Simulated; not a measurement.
# ZrN (Fm-3m): phonon-mediated transition temperature, part 2 of 2

Wanted: λ, ω_log and Tc of ZrN (Fm-3m). The cell shown first is a relaxed one, from steps not shown here.

DFT PBE, scalar-relativistic, plane waves, PAW; PAW set soft_1.

So far, coupling constant λ: step 2 (resistivity: q 4×4×4, k 12×12×12, scattering 16×16×16) 0.752. Also log mean phonon energy ħω_log (meV): step 2 30.1.

## Step 3: Electron–phonon run: q 4×4×4, k 12×12×12, scattering 20×20×20

The next rung changes the scattering mesh, which samples the Fermi surface.

input.yaml reads:

```yaml
crystal:
  lattice:
    - [0.0, 2.2973749649, 2.2973749649]
    - [2.2973749649, 0.0, 2.2973749649]
    - [2.2973749649, 2.2973749649, 0.0]
  atoms:
    - { symbol: Zr, position: [0.5, 0.5, 0.5] }
    - { symbol: "N", position: [0.0, 0.0, 0.0] }
kpoints:
  mp_grid: { grid: [12, 12, 12] }
hamiltonian:
  xc: pbe
  pseudopotentials: { kind: paw, paw: { folder: soft_1 } }
scf:
  occupations: { method: methfessel_paxton, width: 0.2 }
output:
  eigenvalues: true
phonons:
  method: dfpt
  qmesh: [4, 4, 4]
  temperatures: { t_max: 1000, t_step: 50 }
  qpath:
    path:
      - [[0.0, 0.0, 0.0], [0.5, 0.0, 0.5], [0.625, 0.25, 0.625]]
      - [[0.375, 0.375, 0.75], [0.0, 0.0, 0.0], [0.5, 0.5, 0.5], [0.5, 0.25, 0.75], [0.5, 0.0, 0.5]]
    npoints: 10
  electrical_resistivity:
    mesh: [20, 20, 20]
    temperatures: [20.0, 50.0, 80.0, 100.0, 150.0, 200.0, 273.0, 300.0, 400.0, 500.0, 600.0, 800.0]
  superconductivity: { mesh: [20, 20, 20] }
```

On the command line:

```bash
dft run input.yaml --threads 8 --pin off --max-ram 20480MiB --backend cpu --events-out ev --progress --plain --runs-dir out
```

Numbers of over 12 decimals in the logs are rounded to 6 here.

The log of the run:

```text
[...]
Crystal: 2 atoms, lattice volume = 24.251 Å³
Basis set: ecut = 420 eV, 459 PW (Γ), exchange–correlation on 48×48×48 points (8 copies of the dense FFT grid, shifted against one another)
Bands: 13, of which v1, the nominal top of the filled ones, is band 9 counted from 1 (8 counted from 0)
Symmetry: 48 space group operations
k-points: 72 of 1728
[...]
SCF iter   1: F=—  HF=-4571.427019 eV  |F-HF|=—  |Δ(HF+E_count)|=         —  Δρ=4.35e-2  dr2=5.74e-1  ethr=3.10e-3  ⟨swp⟩=4.9  Hψ=4465  notcnv=0
[...]
SCF iter   9: F=-4571.340679 eV  HF=-4571.340679 eV  |F-HF|=0.00e0  |Δ(HF+E_count)|=  6.37e-12  S|Δr|=    0.00e0  Δρ=4.56e-8  dr2=3.22e-13  ethr=1.00e-12  ⟨swp⟩=6.0  Hψ=3647  notcnv=0
[...]
SCF 1 converged in 9 iterations: F = -4571.340679 eV  dr2 = 3.22e-13
[...]
NSCF: frozen V_eff on 72 k-points
[...]
SCF iter   1: F=—  HF=-4571.427019 eV  |F-HF|=—  |Δ(HF+E_count)|=         —  Δρ=4.35e-2  dr2=5.74e-1  ethr=3.10e-3  ⟨swp⟩=4.9  Hψ=4465  notcnv=0
[...]
SCF iter   9: F=-4571.340679 eV  HF=-4571.340679 eV  |F-HF|=9.09e-13  |Δ(HF+E_count)|=  6.37e-12  S|Δr|=    0.00e0  Δρ=4.55e-8  dr2=3.22e-13  ethr=1.00e-12  ⟨swp⟩=2.1  Hψ=1846  notcnv=0
SCF 2 converged in 9 iterations: F = -4571.340679 eV  dr2 = 3.22e-13
[...]
SCF converged after 9 iterations
[...]
Free energy (F): -4571.340679 eV
[...]
Internal energy: -4571.344452 eV  (E = F + TS)
E sigma→0 (E₀):  -4571.341622 eV
Entropy (-TS):   0.003772 eV (1.886 meV/atom)
Fermi energy:    17.534261 eV
[...]
--- Band table (eV; the first three rows and the last of 72) ---
  k-point 0: bands = [... 5 lower, 14.8809, 14.8809, 14.8809, 17.1307, 17.1307, 17.1307, 19.0964, 19.0964]
  k-point 1: bands = [... 5 lower, 14.3027, 14.4890, 14.4890, 17.3266, 17.3375, 17.3375, 19.5987, 19.5987]
  k-point 2: bands = [... 5 lower, 13.1396, 13.7139, 13.7139, 17.6675, 17.8531, 17.8531, 20.7774, 20.7774]
  k-point 71: bands = [... 5 lower, 12.1202, 12.7914, 12.7914, 18.5403, 18.5403, 22.0244, 22.0877, 23.3925]
[...]
ASR residual: 3.699e-5 → 0.000e0 eV/Å²; symmetrization residual: 1.465e-7 eV/Å²
  ASR residual per site (eV/Å²): 3.70e-5 2.24e-5
  Γ frequencies (cm⁻¹): 0.00 0.00 0.00 482.50 482.50 482.50
--- Phonons (arbitrary-q DFPT): 8 irreducible q on the 4×4×4 mesh ---
[...]
interpolated dispersion: 62 rows × 6 modes
[...]
--- Electrical resistivity: potentials and phonons of a 4×4×4 supercell ---
[...]
at the Fermi level of each mesh (of a tensor a third of its trace):
[...]
20×20×20                     0.3367              8.4124    0.7452    0.9777          30.198
       10×10×10                     0.3507              8.0842    0.7514    0.9742          30.251
          5×5×5                     0.3285              7.6199    0.7287    0.9213          31.177
  resistivity on the deck's mesh, µΩ·cm:
[...]
20.00     2.7634e-4              no     2.7634e-4     2.7634e-4     2.7634e-4       1.2738e-3         3.7355e-4
     50.00     1.5188e-1              no     1.5188e-1     1.5188e-1     1.5188e-1       3.3702e-1         1.5495e-1
     80.00      1.0267e0              no      1.0267e0      1.0267e0      1.0267e0        1.4429e0         8.7286e-1
    100.00      1.9613e0              no      1.9613e0      1.9613e0      1.9613e0        2.4007e0          1.5704e0
    150.00      4.7341e0              no      4.7341e0      4.7341e0      4.7341e0        5.1637e0          3.6632e0
    200.00      7.7624e0              no      7.7624e0      7.7624e0      7.7624e0        8.1826e0          6.0283e0
    273.00      1.2287e1              no      1.2287e1      1.2287e1      1.2287e1        1.2679e1          9.6206e0
    300.00      1.3947e1              no      1.3947e1      1.3947e1      1.3947e1        1.4331e1          1.0945e1
    400.00      1.9966e1              no      1.9966e1      1.9966e1      1.9966e1        2.0356e1          1.5757e1
    500.00      2.5812e1              no      2.5812e1      2.5812e1      2.5812e1        2.6244e1          2.0431e1
    600.00      3.1538e1              no      3.1538e1      3.1538e1      3.1538e1        3.2034e1          2.5006e1
    800.00      4.2758e1              no      4.2758e1      4.2758e1      4.2758e1        4.3415e1          3.3965e1
[...]
not converged in the mesh (the resistivity at 20 K by 9.80 %; the resistivity at 50 K by 10.09 %; the resistivity at 80 K by 7.08 %; the resistivity at 100 K by 6.39 %; the resistivity at 150 K by 6.39 %; the resistivity at 200 K by 6.70 %; the resistivity at 273 K by 6.98 %; the resistivity at 300 K by 7.04 %; the resistivity at 400 K by 7.15 %; the resistivity at 500 K by 7.17 %; the resistivity at 600 K by 7.15  [...]
  vibrations of 64 cells: unjudged by the run; compare a larger repeat
[...]
--- Superconductivity: potentials and phonons of a 4×4×4 supercell ---
           mesh         λ    ħω_log (meV)  μ* declared at (meV)
       20×20×20    0.7452          30.198               38.620
       10×10×10    0.7514          30.251               38.833
          5×5×5    0.7287          31.177               39.128
  λ by the species' shares of the modes' patterns: Zr 0.4851, N 0.2601
[...]
0.08     16.247        17.036        15.818        15.847        16.346        16.341         16.348
      0.10     14.110        14.730        13.389        13.410        13.914        13.908         13.913
      0.12     12.078        12.561        11.168        11.184        11.685        11.680         11.683
      0.13     11.107        11.531        10.139        10.153        10.650        10.645         10.648
      0.14     10.167        10.538         9.164         9.177         9.667         9.663          9.665
      0.16      8.390         8.673         7.382         7.392         7.864         7.863          7.863
      0.20      5.305         5.458         4.481         4.491         4.904         4.909          4.906
[...]
converged in the mesh: between neighbouring meshes, the two finest first, λ moves by 0.82 % and 3.02 % and the anisotropic transition temperature over the full bandwidth at μ* = 0.13 by 3.99 % and 5.30 %; converged means that the two finest part by at most 2.00 % and 5.00 %
  vibrations of 64 cells: unjudged by the run; compare a larger repeat
[...]
```

It took 3.5 min on 8 threads of Arm Neoverse V1, shared host; peak memory 4.4 GiB; 27 min of CPU time.

Numbers from this step:

```yaml
resistivity_at_300_k: 13.95 μΩ cm
coupling_constant_lambda: 0.7452
density_of_states_at_the_fermi_level: 0.3367 states/eV a spin and cell
log_mean_phonon_energy_omega_log: 30.2 meV
transport_coupling_constant_lambda_tr: 0.9777, 0.9777, 0.9777 (xx, yy, zz)
drude_plasma_energy: 8.412, 8.412, 8.412 eV (xx, yy, zz)
resistivity_times_mean_free_path: 7.144, 7.144, 7.144 × 10⁻¹⁶ Ω m² (xx, yy, zz)
second_moment_phonon_energy_omega: 38.62 meV
coupling_lambda_by_branch: 0.205, 0.1, 0.184, 0.0867, 0.0882, 0.0809 (branches by rank of frequency)
```

Transition temperatures:

```tsv
μ*	McMillan Tc (K)	Allen–Dynes Tc (K)	isotropic Fermi-surface Tc (K)	isotropic full bandwidth Tc (K)	anisotropic Fermi-surface Tc (K)	anisotropic full bandwidth Tc (K)	anisotropic narrow window Tc (K)
0.08	16.2	17	15.8	15.8	16.3	16.3	16.3
0.1	14.1	14.7	13.4	13.4	13.9	13.9	13.9
0.12	12.1	12.6	11.2	11.2	11.7	11.7	11.7
0.13	11.1	11.5	10.1	10.2	10.6	10.6	10.6
0.14	10.2	10.5	9.16	9.18	9.67	9.66	9.67
0.16	8.39	8.67	7.38	7.39	7.86	7.86	7.86
0.2	5.3	5.46	4.48	4.49	4.9	4.91	4.91
```

For the coupling constant λ, step 2 gave 0.752; this run, with scattering mesh 20×20×20, gives 0.745.

## Step 4: Coupling and resistivity: q 4×4×4, k 20×20×20, scattering 28×28×28

The next rung changes the k mesh of the density and its response; the scattering mesh, which samples the Fermi surface.

Edit input.yaml of step 3 so:

```diff
@@ -9,3 +9,3 @@
 kpoints:
-  mp_grid: { grid: [12, 12, 12] }
+  mp_grid: { grid: [20, 20, 20] }
 hamiltonian:
@@ -27,4 +27,4 @@
   electrical_resistivity:
-    mesh: [20, 20, 20]
+    mesh: [28, 28, 28]
     temperatures: [20.0, 50.0, 80.0, 100.0, 150.0, 200.0, 273.0, 300.0, 400.0, 500.0, 600.0, 800.0]
-  superconductivity: { mesh: [20, 20, 20] }
+  superconductivity: { mesh: [28, 28, 28] }
```

The log of the run:

```text
[...]
Crystal: 2 atoms, lattice volume = 24.251 Å³
Basis set: ecut = 420 eV, 459 PW (Γ), exchange–correlation on 48×48×48 points (8 copies of the dense FFT grid, shifted against one another)
Bands: 13, of which v1, the nominal top of the filled ones, is band 9 counted from 1 (8 counted from 0)
Symmetry: 48 space group operations
k-points: 256 of 8000
[...]
SCF iter   1: F=—  HF=-4571.421188 eV  |F-HF|=—  |Δ(HF+E_count)|=         —  Δρ=4.37e-2  dr2=5.81e-1  ethr=3.10e-3  ⟨swp⟩=4.9  Hψ=15811  notcnv=0
[...]
SCF iter   9: F=-4571.333792 eV  HF=-4571.333792 eV  |F-HF|=0.00e0  |Δ(HF+E_count)|=  3.64e-12  S|Δr|=    0.00e0  Δρ=4.59e-8  dr2=3.36e-13  ethr=1.00e-12  ⟨swp⟩=5.9  Hψ=12823  notcnv=0
[...]
SCF 1 converged in 9 iterations: F = -4571.333792 eV  dr2 = 3.36e-13
[...]
SCF iter   1: F=—  HF=-4571.421188 eV  |F-HF|=—  |Δ(HF+E_count)|=         —  Δρ=4.37e-2  dr2=5.81e-1  ethr=3.10e-3  ⟨swp⟩=4.9  Hψ=15811  notcnv=0
[...]
SCF iter   9: F=-4571.333792 eV  HF=-4571.333792 eV  |F-HF|=9.09e-13  |Δ(HF+E_count)|=  3.64e-12  S|Δr|=    0.00e0  Δρ=4.58e-8  dr2=3.36e-13  ethr=1.00e-12  ⟨swp⟩=2.0  Hψ=6549  notcnv=0
SCF 2 converged in 9 iterations: F = -4571.333792 eV  dr2 = 3.36e-13
[...]
SCF converged after 9 iterations
[...]
Free energy (F): -4571.333792 eV
[...]
Internal energy: -4571.333449 eV  (E = F + TS)
E sigma→0 (E₀):  -4571.333706 eV
Entropy (-TS):   -0.000342 eV (-0.171 meV/atom)
Fermi energy:    17.558195 eV
[...]
--- Band table (eV; the first three rows and the last of 256) ---
  k-point 0: bands = [... 5 lower, 14.8827, 14.8827, 14.8827, 17.1310, 17.1310, 17.1310, 19.0970, 19.0970]
  k-point 1: bands = [... 5 lower, 14.6532, 14.7277, 14.7277, 17.2100, 17.2100, 17.2144, 19.2874, 19.2874]
  k-point 2: bands = [... 5 lower, 14.0940, 14.3481, 14.3481, 17.3895, 17.4198, 17.4198, 19.7980, 19.7980]
  k-point 255: bands = [... 5 lower, 12.1215, 12.7925, 12.7925, 18.5411, 18.5411, 22.0249, 22.0887, 23.3934]
[...]
ASR residual: 3.508e-5 → 0.000e0 eV/Å²; symmetrization residual: 1.380e-7 eV/Å²
  ASR residual per site (eV/Å²): 3.51e-5 2.49e-5
  Γ frequencies (cm⁻¹): 0.00 0.00 0.00 476.46 476.46 476.46
--- Phonons (arbitrary-q DFPT): 8 irreducible q on the 4×4×4 mesh ---
[...]
interpolated dispersion: 62 rows × 6 modes
[...]
--- Electrical resistivity: potentials and phonons of a 4×4×4 supercell ---
[...]
at the Fermi level of each mesh (of a tensor a third of its trace):
[...]
28×28×28                     0.3374              8.5015    0.7345    0.9704          30.120
       14×14×14                     0.3435              8.3009    0.7450    0.9698          30.293
          7×7×7                     0.3708              8.2241    0.7633    0.9960          30.058
  resistivity on the deck's mesh, µΩ·cm:
[...]
20.00     2.7582e-4              no     2.7582e-4     2.7582e-4     2.7582e-4       1.3324e-3         3.9393e-4
     50.00     1.4799e-1              no     1.4799e-1     1.4799e-1     1.4799e-1       3.3304e-1         1.5179e-1
     80.00      1.0027e0              no      1.0027e0      1.0027e0      1.0027e0        1.4137e0         8.4718e-1
    100.00      1.9155e0              no      1.9155e0      1.9155e0      1.9155e0        2.3459e0          1.5197e0
    150.00      4.6125e0              no      4.6125e0      4.6125e0      4.6125e0        5.0297e0          3.5337e0
    200.00      7.5505e0              no      7.5505e0      7.5505e0      7.5505e0        7.9585e0          5.8094e0
    273.00      1.1937e1              no      1.1937e1      1.1937e1      1.1937e1        1.2318e1          9.2660e0
    300.00      1.3545e1              no      1.3545e1      1.3545e1      1.3545e1        1.3920e1          1.0540e1
    400.00      1.9377e1              no      1.9377e1      1.9377e1      1.9377e1        1.9757e1          1.5168e1
    500.00      2.5040e1              no      2.5040e1      2.5040e1      2.5040e1        2.5463e1          1.9664e1
    600.00      3.0588e1              no      3.0588e1      3.0588e1      3.0588e1        3.1073e1          2.4065e1
    800.00      4.1460e1              no      4.1460e1      4.1460e1      4.1460e1        4.2103e1          3.2687e1
[...]
not converged in the mesh (λ; the resistivity at 20 K by 4.18 %; the resistivity at 50 K by 3.99 %; the resistivity at 80 K by 3.05 %; the resistivity at 100 K by 3.02 %; the resistivity at 150 K by 3.51 %; the resistivity at 200 K by 3.82 %; the resistivity at 273 K by 3.99 %; the resistivity at 300 K by 4.02 %; the resistivity at 400 K by 4.06 %; the resistivity at 500 K by 4.08 %; the resistivity at 600 K by 4.1 [...]
  vibrations of 64 cells: unjudged by the run; compare a larger repeat
[...]
--- Superconductivity: potentials and phonons of a 4×4×4 supercell ---
           mesh         λ    ħω_log (meV)  μ* declared at (meV)
       28×28×28    0.7345          30.120               38.589
       14×14×14    0.7450          30.293               38.731
          7×7×7    0.7633          30.058               38.399
  λ by the species' shares of the modes' patterns: Zr 0.4777, N 0.2568
[...]
0.08     15.730        16.477        15.277        15.323        15.797        15.834         15.838
      0.10     13.617        14.202        12.885        12.924        13.401        13.434         13.437
      0.12     11.612        12.066        10.705        10.737        11.212        11.240         11.242
      0.13     10.655        11.053         9.697         9.726        10.197        10.223         10.225
      0.14      9.731        10.079         8.744         8.770         9.235         9.260          9.261
      0.16      7.989         8.252         7.006         7.027         7.475         7.497          7.497
      0.20      4.983         5.123         4.197         4.211         4.605         4.621          4.620
[...]
vibrations of 64 cells: unjudged by the run; compare a larger repeat
[...]
```

The job ended after 8.3 min (8 threads; peak memory 5.6 GiB; 62 min of CPU time).

This step gave:

| Property | Result |
| --- | --- |
| zero point energy | 0.1199 eV/cell |
| highest frequency, solved or plainly interpolated | 501.2 cm⁻¹ |
| Debye temperature (second moment) | 661 K |
| resistivity at 300 K | 13.55 μΩ cm |
| coupling constant λ | 0.7345 |
| density of states at the Fermi level | 0.3374 states/eV a spin and cell |
| log mean phonon energy ħω_log | 30.12 meV |
| transport coupling constant λ_tr | 0.9704, 0.9704, 0.9704 (xx, yy, zz) |
| Drude plasma energy | 8.502, 8.502, 8.502 eV (xx, yy, zz) |
| resistivity times mean free path | 7.009, 7.009, 7.009 × 10⁻¹⁶ Ω m² (xx, yy, zz) |
| second-moment phonon energy ħω₂ | 38.59 meV |
| coupling λ by branch | 0.206, 0.0995, 0.176, 0.0856, 0.0869, 0.08 (branches by rank of frequency) |

Transition temperatures:

```tsv
μ*	McMillan Tc (K)	Allen–Dynes Tc (K)	isotropic Fermi-surface Tc (K)	isotropic full bandwidth Tc (K)	anisotropic Fermi-surface Tc (K)	anisotropic full bandwidth Tc (K)	anisotropic narrow window Tc (K)
0.08	15.7	16.5	15.3	15.3	15.8	15.8	15.8
0.1	13.6	14.2	12.9	12.9	13.4	13.4	13.4
0.12	11.6	12.1	10.7	10.7	11.2	11.2	11.2
0.13	10.7	11.1	9.7	9.73	10.2	10.2	10.2
0.14	9.73	10.1	8.74	8.77	9.24	9.26	9.26
0.16	7.99	8.25	7.01	7.03	7.48	7.5	7.5
0.2	4.98	5.12	4.2	4.21	4.6	4.62	4.62
```

The Eliashberg function α²F has structure finer than the step of the table below, so its rows give means over 2 meV, whole bins alone (the curve runs from 0.241 to 61.5 meV). Peaks (meV: height): α²F 18.1: 0.805, 26.3: 0.986, 57.6: 1.23, 60.0: 1.83; α²F tr 18.1: 1.04, 26.3: 1.53, 57.1: 1.55, 60.0: 2.12.

Eliashberg function α²F against phonon energy; means over each step:

```tsv
phonon energy (meV)	α²F	α²F tr
2	3.8e-5	0
4	4.2e-4	5.7e-5
6	0.00123	2.6e-4
8	0.00262	6.9e-4
10	0.00501	0.00175
12	0.00974	0.00418
14	0.0201	0.0106
16	0.0590	0.0454
18	0.548	0.730
20	0.394	0.656
22	0.319	0.486
24	0.306	0.415
26	0.743	1.12
28	0.210	0.270
30	0.00121	0.00155
32	0	0
34	0	0
36	0	0
38	0	0
40	0	0
42	0	0
44	0	0
46	0	0
48	0	0
50	0	0
52	0	0
54	0.0885	0.113
56	0.915	1.18
58	1.19	1.40
60	1.22	1.33
```

The Eliashberg function α²F has structure finer than the step of the table below, so its rows give means over 2 meV, whole bins alone (the curve runs from 0.241 to 61.5 meV). Peaks (meV: height): α²F 18.1: 0.805, 26.3: 0.986, 57.6: 1.23, 60.0: 1.83; Zr 18.1: 0.798, 22.9: 0.396, 26.3: 0.967; N 57.6: 1.19, 60.0: 1.80.

The Eliashberg function α²F by phonon energy; means over each step:

```tsv
phonon energy (meV)	α²F	Zr	N
2	3.8e-5	3.8e-5	0
4	4.2e-4	3.9e-4	5.7e-5
6	0.00123	0.00107	1.6e-4
8	0.00262	0.00229	3.3e-4
10	0.00501	0.00441	5.6e-4
12	0.00974	0.00877	9.7e-4
14	0.0201	0.0185	0.00163
16	0.0590	0.0567	0.00240
18	0.548	0.542	0.00597
20	0.394	0.383	0.0102
22	0.319	0.312	0.00761
24	0.306	0.297	0.00821
26	0.743	0.727	0.0154
28	0.210	0.207	0.00298
30	0.00121	0.00121	0
32	0	0	0
34	0	0	0
36	0	0	0
38	0	0	0
40	0	0	0
42	0	0	0
44	0	0	0
46	0	0	0
48	0	0	0
50	0	0	0
52	0	0	0
54	0.0885	0.00346	0.0850
56	0.915	0.0282	0.887
58	1.19	0.0346	1.16
60	1.22	0.0244	1.19
```

Anisotropic full-bandwidth solution, weighted at the Fermi level. Gaps:

```tsv
mu*	T (K)	mean gap (meV)	5 % (meV)	95 % (meV)	mean Z
0.1	3.36	2.09	1.61	2.39	1.73
0.1	6.72	2	1.54	2.29	1.73
0.1	10.1	1.63	1.25	1.86	1.73
0.1	12.1	1.11	0.85	1.26	1.73
0.13	2.56	1.56	1.17	1.81	1.73
0.13	5.11	1.49	1.12	1.73	1.73
0.13	7.67	1.21	0.912	1.4	1.73
0.13	9.2	0.824	0.62	0.951	1.73
0.16	1.87	1.13	0.825	1.32	1.73
0.16	3.75	1.08	0.789	1.26	1.73
0.16	5.62	0.875	0.64	1.02	1.73
0.16	6.75	0.593	0.435	0.692	1.73
```

Table of dTc/da2F by phonon energy:

```tsv
phonon energy (meV)	dTc/da2F (K/meV)
2	-
4	4.07
6	4.53
8	4.54
10	4.39
12	4.18
14	3.96
16	3.76
18	3.56
20	3.37
22	3.20
24	3.04
26	2.89
28	2.75
30	2.63
32	2.51
34	2.4
36	2.31
38	2.20
40	2.12
42	2.04
44	1.97
46	1.89
48	1.83
50	1.76
52	1.70
54	1.65
56	1.59
58	1.54
60	1.49
```

Share of the Fermi-level states against lambda of a state:

```tsv
lambda of a state	share of the Fermi-level states
0.495	1.0e-4
0.514	0.0011
0.532	0.0157
0.550	0.0437
0.569	0.0395
0.587	0.0183
0.606	0.017
0.624	0.0019
0.643	0.0098
0.661	0.0098
0.680	0.0562
0.698	0.0887
0.716	0.120
0.735	0.104
0.753	0.117
0.772	0.0871
0.790	0.0621
0.809	0.0422
0.827	0.0295
0.846	0.047
0.864	0.0402
0.882	0.0205
0.901	0.0158
0.919	0.0127
```

## Step 5: Results

- meshes: q 4×4×4, k 20×20×20, scattering 28×28×28
- coupling constant λ: 0.735
- log mean phonon energy ħω_log: 30.1 meV
- Allen–Dynes Tc at μ* = 0.1: 14.2 K
- Allen–Dynes Tc at μ* = 0.13: 11.1 K
- anisotropic Eliashberg Tc at μ* = 0.1: 13.4 K
- anisotropic Eliashberg Tc at μ* = 0.13: 10.2 K

What this shows: In the last run (PBE, q 4×4×4, k 20×20×20, scattering 28×28×28), with λ = 0.73 and ħω_log = 30.1 meV, Tc at μ* = 0.13 is 11 K by McMillan's formula, 11 K by Allen and Dynes's and 10 K by the anisotropic Eliashberg equations. Raising μ* from 0.10 to 0.16 lowers the Allen–Dynes value from 14 to 8.2 K. The mean gap at a quarter of Tc gives 2Δ/k_B Tc = 3.55, against 3.53 in weak-coupling theory. The gap spreads from 1.2 to 1.8 meV over nine tenths of the Fermi surface. By the run's own test λ is not converged in the fine mesh: it moves by 1 % between the two finest, and by up to 6 % in the other runs. The run's transport test calls it not converged in the mesh; ρ(300 K) moves by 4 % in the component that moves most. Over the runs, λ takes the values 0.752, 0.745 and 0.735, in the order shown. μ* is a typed number, phonons are harmonic, and spin fluctuations are left out; at μ* = 0.13 McMillan's formula turns 1 % in λ into about 2.7 % in Tc.

[Logs are printed without paths, hosts, clocks, repeated set-up lines and the standing remarks that a program may print on its own settings, such as how far it seeks lower states.]

[Hosts, paths, dates, database ids (printed as entryN), source tags and the programs' standing remarks are cut or masked in the printed files.]
